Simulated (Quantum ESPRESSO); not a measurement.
# Grüneisen parameters and expansion of AlP (F-43m), part 3 of 8

Which modes of AlP drive its thermal expansion?

Experimental results on record:
- heat capacity C_P per formula unit 42 J/mol/K and bulk modulus 86 GPa near room temperature (given in “High-Throughput Prediction of Finite-Temperature Properties using the Quasi-Harmonic Approximation”, 2016, arXiv:1603.06924)

Quantum ESPRESSO 7.5; DFT LDA, scalar-relativistic, plane waves, GBRV ultrasoft pseudopotentials.

So far. Step 2 (A first coarse run): The start is under -0.86 GPa at this level and looks like an insulator or semiconductor on this mesh. Step 3 (Relaxation): After the last step pw.x solved the final cell once more on a basis chosen for it, which moves the energy without moving the atoms.

The database entry behind the starting cell differs from later determinations by our own check (0.1 to 0.3 % short, probably kX units), so it need not match the best structure at ambient conditions.

## (4) Ground state at this cell

A tight ground state at this cell gives the energy of this member; its pressure is the stress at this cutoff, which can carry an offset from the finite basis.

scf.in

```
 &control
    calculation='scf',
    prefix='x',
    outdir='./tmp',
    pseudo_dir='./pseudo',
    tprnfor=.true.,
    tstress=.true.,
 /
 &system
    ibrav=0,
    nat=2,
    ntyp=2,
    ecutwfc=40.0,
    ecutrho=240.0,
    occupations='fixed',
    nbnd=6,
 /
 &electrons
    conv_thr=1.0d-12,
    mixing_beta=0.7,
    electron_maxstep=100,
 /
ATOMIC_SPECIES
 Al     26.9815  Al.upf
 P      30.9738  P.upf
CELL_PARAMETERS angstrom
     0.000000000    2.716228198    2.716228198
     2.716228198    0.000000000    2.716228198
     2.716228198    2.716228198    0.000000000
ATOMIC_POSITIONS crystal
 Al     0.000000000   0.000000000   0.000000000
 P      0.250000000   0.250000000   0.250000000
K_POINTS automatic
 8 8 8 0 0 0
```

Run with:

```bash
$ OMP_NUM_THREADS=1 mpirun -n 8 pw.x -nk 8 -in scf.in > scf.out
```

Output:

```text
[banner, memory and clock lines left out]
Program PWSCF v.7.5

     Message from routine setup:
     using ibrav=0 with symmetry is DISCOURAGED, use correct ibrav instead

     G-vector sticks info

     bravais-lattice index     =            0
     lattice parameter (alat)  =       7.2591  a.u.
     unit-cell volume          =     270.4739 (a.u.)^3
     number of atoms/cell      =            2
     number of atomic types    =            2
     number of electrons       =         8.00
     number of Kohn-Sham states=            6
     kinetic-energy cutoff     =      40.0000  Ry
     charge density cutoff     =     240.0000  Ry
     scf convergence threshold =      1.0E-12
     mixing beta               =       0.7000
     number of iterations used =            8  plain     mixing
     Exchange-correlation=  SLA  PZ   NOGX NOGC
                           (   1   1   0   0   0   0   0)

     celldm(1)=   7.259056  celldm(2)=   0.000000  celldm(3)=   0.000000
     celldm(4)=   0.000000  celldm(5)=   0.000000  celldm(6)=   0.000000

     crystal axes: (cart. coord. in units of alat)
               a(1) = (   0.000000   0.707107   0.707107 )
               a(2) = (   0.707107   0.000000   0.707107 )
               a(3) = (   0.707107   0.707107   0.000000 )

     reciprocal axes: (cart. coord. in units 2 pi/alat)
               b(1) = ( -0.707107  0.707107  0.707107 )
               b(2) = (  0.707107 -0.707107  0.707107 )
               b(3) = (  0.707107  0.707107 -0.707107 )

     PseudoPot. # 1 for Al read from file:
     ./pseudo/Al.upf
     Pseudo is Ultrasoft + core correction, Zval =  3.0
     Using radial grid of  893 points,  3 beta functions with:
                l(1) =   0
                l(2) =   1
                l(3) =   2
     Q(r) pseudized with  8 coefficients,  rinner =    0.900   0.900   0.900
                                                       0.900   0.900

     PseudoPot. # 2 for P  read from file:
     ./pseudo/P.upf
     Pseudo is Ultrasoft + core correction, Zval =  5.0
     Using radial grid of  903 points,  6 beta functions with:
                l(1) =   0
                l(2) =   0
                l(3) =   1
                l(4) =   1
                l(5) =   2
                l(6) =   2
     Q(r) pseudized with  8 coefficients,  rinner =    1.300   1.300   1.300
                                                       1.300   1.300

     atomic species   valence    mass     pseudopotential
     Al                3.00    26.98150     Al( 1.00)
     P                 5.00    30.97380     P ( 1.00)

     24 Sym. Ops. (no inversion) found

   Cartesian axes

     site n.     atom                  positions (alat units)
         1        Al     tau(   1) = (   0.0000000   0.0000000   0.0000000  )
         2        P      tau(   2) = (   0.3535534   0.3535534   0.3535534  )

     number of k points=    29
                       cart. coord. in units 2pi/alat
        k(    1) = (   0.0000000   0.0000000   0.0000000), wk =   0.0039062
        k(    2) = (   0.0883883   0.0883883  -0.0883883), wk =   0.0312500
        k(    3) = (   0.1767767   0.1767767  -0.1767767), wk =   0.0312500
        k(    4) = (   0.2651650   0.2651650  -0.2651650), wk =   0.0312500
        k(    5) = (  -0.3535534  -0.3535534   0.3535534), wk =   0.0156250
        k(    6) = (   0.1767767   0.0000000   0.0000000), wk =   0.0234375
        k(    7) = (   0.2651650   0.0883883  -0.0883883), wk =   0.0937500
        k(    8) = (   0.3535534   0.1767767  -0.1767767), wk =   0.0937500
        k(    9) = (  -0.2651650  -0.4419417   0.4419417), wk =   0.0937500
        k(   10) = (  -0.1767767  -0.3535534   0.3535534), wk =   0.0937500
        k(   11) = (  -0.0883883  -0.2651650   0.2651650), wk =   0.0937500
        k(   12) = (   0.0000000  -0.1767767   0.1767767), wk =   0.0468750
        k(   13) = (   0.3535534   0.0000000   0.0000000), wk =   0.0234375
        k(   14) = (   0.4419417   0.0883883  -0.0883883), wk =   0.0937500
        k(   15) = (  -0.1767767  -0.5303301   0.5303301), wk =   0.0937500
        k(   16) = (  -0.0883883  -0.4419417   0.4419417), wk =   0.0937500
[...]
k(   22) = (   0.3535534   0.1767767   0.0000000), wk =   0.0937500
        k(   23) = (  -0.2651650  -0.4419417   0.6187184), wk =   0.1875000
        k(   24) = (  -0.1767767  -0.3535534   0.5303301), wk =   0.0937500
        k(   25) = (  -0.1767767  -0.5303301   0.7071068), wk =   0.0937500
        k(   26) = (  -0.0883883  -0.4419417   0.6187184), wk =   0.1875000
        k(   27) = (   0.0000000  -0.3535534   0.5303301), wk =   0.0937500
        k(   28) = (  -0.7071068   0.1767767  -0.0000000), wk =   0.0468750
        k(   29) = (  -0.7071068   0.3535534   0.0000000), wk =   0.0234375

     Dense  grid:    16889 G-vectors     FFT dimensions: (  36,  36,  36)

     Smooth grid:     9305 G-vectors     FFT dimensions: (  30,  30,  30)

     Initial potential from superposition of free atoms

     starting charge       7.9977, renormalised to       8.0000
     Starting wfcs are    8 randomized atomic wfcs

     per-process dynamical memory:    16.9 Mb

     Self-consistent Calculation

     iteration #  1     ecut=    40.00 Ry     beta= 0.70
     Davidson diagonalization with overlap
     ethr =  1.00E-02,  avg # of iterations =  3.3

     total energy              =     -22.27092431 Ry
     estimated scf accuracy    <       0.09329702 Ry

     iteration #  2     ecut=    40.00 Ry     beta= 0.70
     Davidson diagonalization with overlap
     ethr =  1.17E-03,  avg # of iterations =  2.1

     total energy              =     -22.29077622 Ry
     estimated scf accuracy    <       0.01471366 Ry

     iteration #  3     ecut=    40.00 Ry     beta= 0.70
     Davidson diagonalization with overlap
     ethr =  1.84E-04,  avg # of iterations =  2.6

     total energy              =     -22.29327880 Ry
     estimated scf accuracy    <       0.00042300 Ry

     iteration #  4     ecut=    40.00 Ry     beta= 0.70
     Davidson diagonalization with overlap
     ethr =  5.29E-06,  avg # of iterations =  5.8

     total energy              =     -22.29330985 Ry
     estimated scf accuracy    <       0.00004160 Ry

     iteration #  5     ecut=    40.00 Ry     beta= 0.70
     Davidson diagonalization with overlap
     ethr =  5.20E-07,  avg # of iterations =  4.9

     total energy              =     -22.29332897 Ry
     estimated scf accuracy    <       0.00000118 Ry

     iteration #  6     ecut=    40.00 Ry     beta= 0.70
     Davidson diagonalization with overlap
     ethr =  1.48E-08,  avg # of iterations =  4.9

     total energy              =     -22.29333249 Ry
     estimated scf accuracy    <       0.00000004 Ry

     iteration #  7     ecut=    40.00 Ry     beta= 0.70
     Davidson diagonalization with overlap
     ethr =  4.51E-10,  avg # of iterations =  4.2

     total energy              =     -22.29333253 Ry
     estimated scf accuracy    <          4.8E-09 Ry

     iteration #  8     ecut=    40.00 Ry     beta= 0.70
     Davidson diagonalization with overlap
     ethr =  6.03E-11,  avg # of iterations =  3.9

     total energy              =     -22.29333254 Ry
     estimated scf accuracy    <          5.9E-11 Ry

     iteration #  9     ecut=    40.00 Ry     beta= 0.70
     Davidson diagonalization with overlap
     ethr =  7.41E-13,  avg # of iterations =  5.3

     total energy              =     -22.29333254 Ry
     estimated scf accuracy    <          1.1E-11 Ry

     iteration # 10     ecut=    40.00 Ry     beta= 0.70
     Davidson diagonalization with overlap
     ethr =  1.42E-13,  avg # of iterations =  1.7

     total energy              =     -22.29333254 Ry
     estimated scf accuracy    <          1.0E-12 Ry

     iteration # 11     ecut=    40.00 Ry     beta= 0.70
     Davidson diagonalization with overlap
     ethr =  1.00E-13,  avg # of iterations =  1.1

     End of self-consistent calculation

          k = 0.0000 0.0000 0.0000 (  1139 PWs)   bands (ev):

    -6.6526   4.9757   4.9757   4.9757   8.1738   9.4420

          k = 0.0884 0.0884-0.0884 (  1173 PWs)   bands (ev):

    -6.4761   3.7150   4.8211   4.8211   8.5837   9.7313

          k = 0.1768 0.1768-0.1768 (  1164 PWs)   bands (ev):

    -5.9774   1.7211   4.5164   4.5164   8.1847  10.0400

          k = 0.2652 0.2652-0.2652 (  1155 PWs)   bands (ev):

    -5.3016   0.0369   4.2744   4.2744   7.8036   9.8465

          k =-0.3536-0.3536 0.3536 (  1170 PWs)   bands (ev):

    -4.9132  -0.7001   4.1870   4.1870   7.6673   9.7012

          k = 0.1768 0.0000 0.0000 (  1163 PWs)   bands (ev):

    -6.4168   3.8364   4.4832   4.4832   8.8056   9.2899

          k = 0.2652 0.0884-0.0884 (  1160 PWs)   bands (ev):

    -6.0232   2.2979   4.1029   4.1734   8.5875   9.6734

          k = 0.3536 0.1768-0.1768 (  1151 PWs)   bands (ev):

    -5.3899   0.5946   3.7156   3.8887   8.3699   9.7741

          k =-0.2652-0.4419 0.4419 (  1160 PWs)   bands (ev):

    -4.8446  -0.4812   3.3348   3.9079   8.2768   9.5663

          k =-0.1768-0.3536 0.3536 (  1151 PWs)   bands (ev):

    -4.9816  -0.2316   3.1793   4.1446   8.4469   9.6694

          k =-0.0884-0.2652 0.2652 (  1151 PWs)   bands (ev):

    -5.6191   1.1279   3.3292   4.5129   8.8192  10.0009

          k = 0.0000-0.1768 0.1768 (  1159 PWs)   bands (ev):

    -6.1907   2.7365   3.9224   4.8265   9.1396   9.5886

          k = 0.3536 0.0000 0.0000 (  1174 PWs)   bands (ev):

    -5.7454   2.0306   3.6402   3.6402   7.6959   8.9437

          k = 0.4419 0.0884-0.0884 (  1157 PWs)   bands (ev):

    -5.2089   0.9223   3.0122   3.3703   7.5933   8.8442

          k =-0.1768-0.5303 0.5303 (  1156 PWs)   bands (ev):

    -4.6436  -0.0406   2.2195   3.3743   7.6290  10.1889

          k =-0.0884-0.4419 0.4419 (  1150 PWs)   bands (ev):

    -4.5527  -0.1511   1.7755   3.6477   7.9680  11.0398

          k = 0.0000-0.3536 0.3536 (  1159 PWs)   bands (ev):

[...]
k = 0.5303-0.0000 0.0000 (  1150 PWs)   bands (ev):

[...]
k =-0.0884-0.6187 0.6187 (  1150 PWs)   bands (ev):

[...]
k = 0.0000-0.5303 0.5303 (  1144 PWs)   bands (ev):

[...]
k =-0.7071 0.0000 0.0000 (  1162 PWs)   bands (ev):

[...]
k = 0.3536 0.1768 0.0000 (  1153 PWs)   bands (ev):

[...]
k =-0.2652-0.4419 0.6187 (  1150 PWs)   bands (ev):

[...]
k =-0.1768-0.3536 0.5303 (  1154 PWs)   bands (ev):

[...]
k =-0.1768-0.5303 0.7071 (  1171 PWs)   bands (ev):

    -4.6951   0.2748   2.3818   2.9098   7.8496   8.7654

          k =-0.0884-0.4419 0.6187 (  1157 PWs)   bands (ev):

    -4.3185  -0.0889   1.6756   2.7352   8.2485  10.1295

          k = 0.0000-0.3536 0.5303 (  1153 PWs)   bands (ev):

    -4.4488   0.0500   1.5169   3.0717   8.7189  10.5081

          k =-0.7071 0.1768-0.0000 (  1156 PWs)   bands (ev):

    -4.1988  -0.2844   2.2328   2.3762   7.5017   8.4374

          k =-0.7071 0.3536 0.0000 (  1144 PWs)   bands (ev):

    -4.1710  -0.0513   1.6903   2.0478   9.2061  10.8506

     highest occupied, lowest unoccupied level (ev):     4.9757    6.3904

!    total energy              =     -22.29333254 Ry
     estimated scf accuracy    <          1.4E-13 Ry

     The total energy is the sum of the following terms:
     one-electron contribution =       3.60792319 Ry
     hartree contribution      =       1.81926952 Ry
     xc contribution           =     -10.19218555 Ry
     ewald contribution        =     -17.52833969 Ry

     convergence has been achieved in  11 iterations

     Forces acting on atoms (cartesian axes, Ry/au):

     atom    1 type  1   force =     0.00000000   -0.00000000   -0.00000000
     atom    2 type  2   force =    -0.00000000   -0.00000000    0.00000000

     Total force =     0.000000     Total SCF correction =     0.000000

     Computing stress (Cartesian axis) and pressure

          total   stress  (Ry/bohr**3)                   (kbar)     P=       -0.01
  -0.00000004  -0.00000000  -0.00000000           -0.01       -0.00       -0.00
  -0.00000000  -0.00000004  -0.00000000           -0.00       -0.01       -0.00
  -0.00000000  -0.00000000  -0.00000004           -0.00       -0.00       -0.01

     XML data file, charge density, pseudopotentials, collected wavefunctions
```

Elapsed: 1.6 s, on 8 MPI ranks of Arm Neoverse V2, shared host.

On a basis chosen for the relaxed cell the pressure is -0.001 GPa, small enough for phonons.

[end of part 3 of 8]

[Logs are printed without paths, hosts, clocks, repeated set-up lines and the standing remarks that a program may print on its own settings, such as how far it seeks lower states.]

[Hosts, paths, dates, database ids (printed as entryN), source tags and the programs' standing remarks are cut or masked in the printed files.]

[A step with changed settings may run another functional than the one named; its input shows which.]

[Of the runs on displaced cells, only some may be shown.]
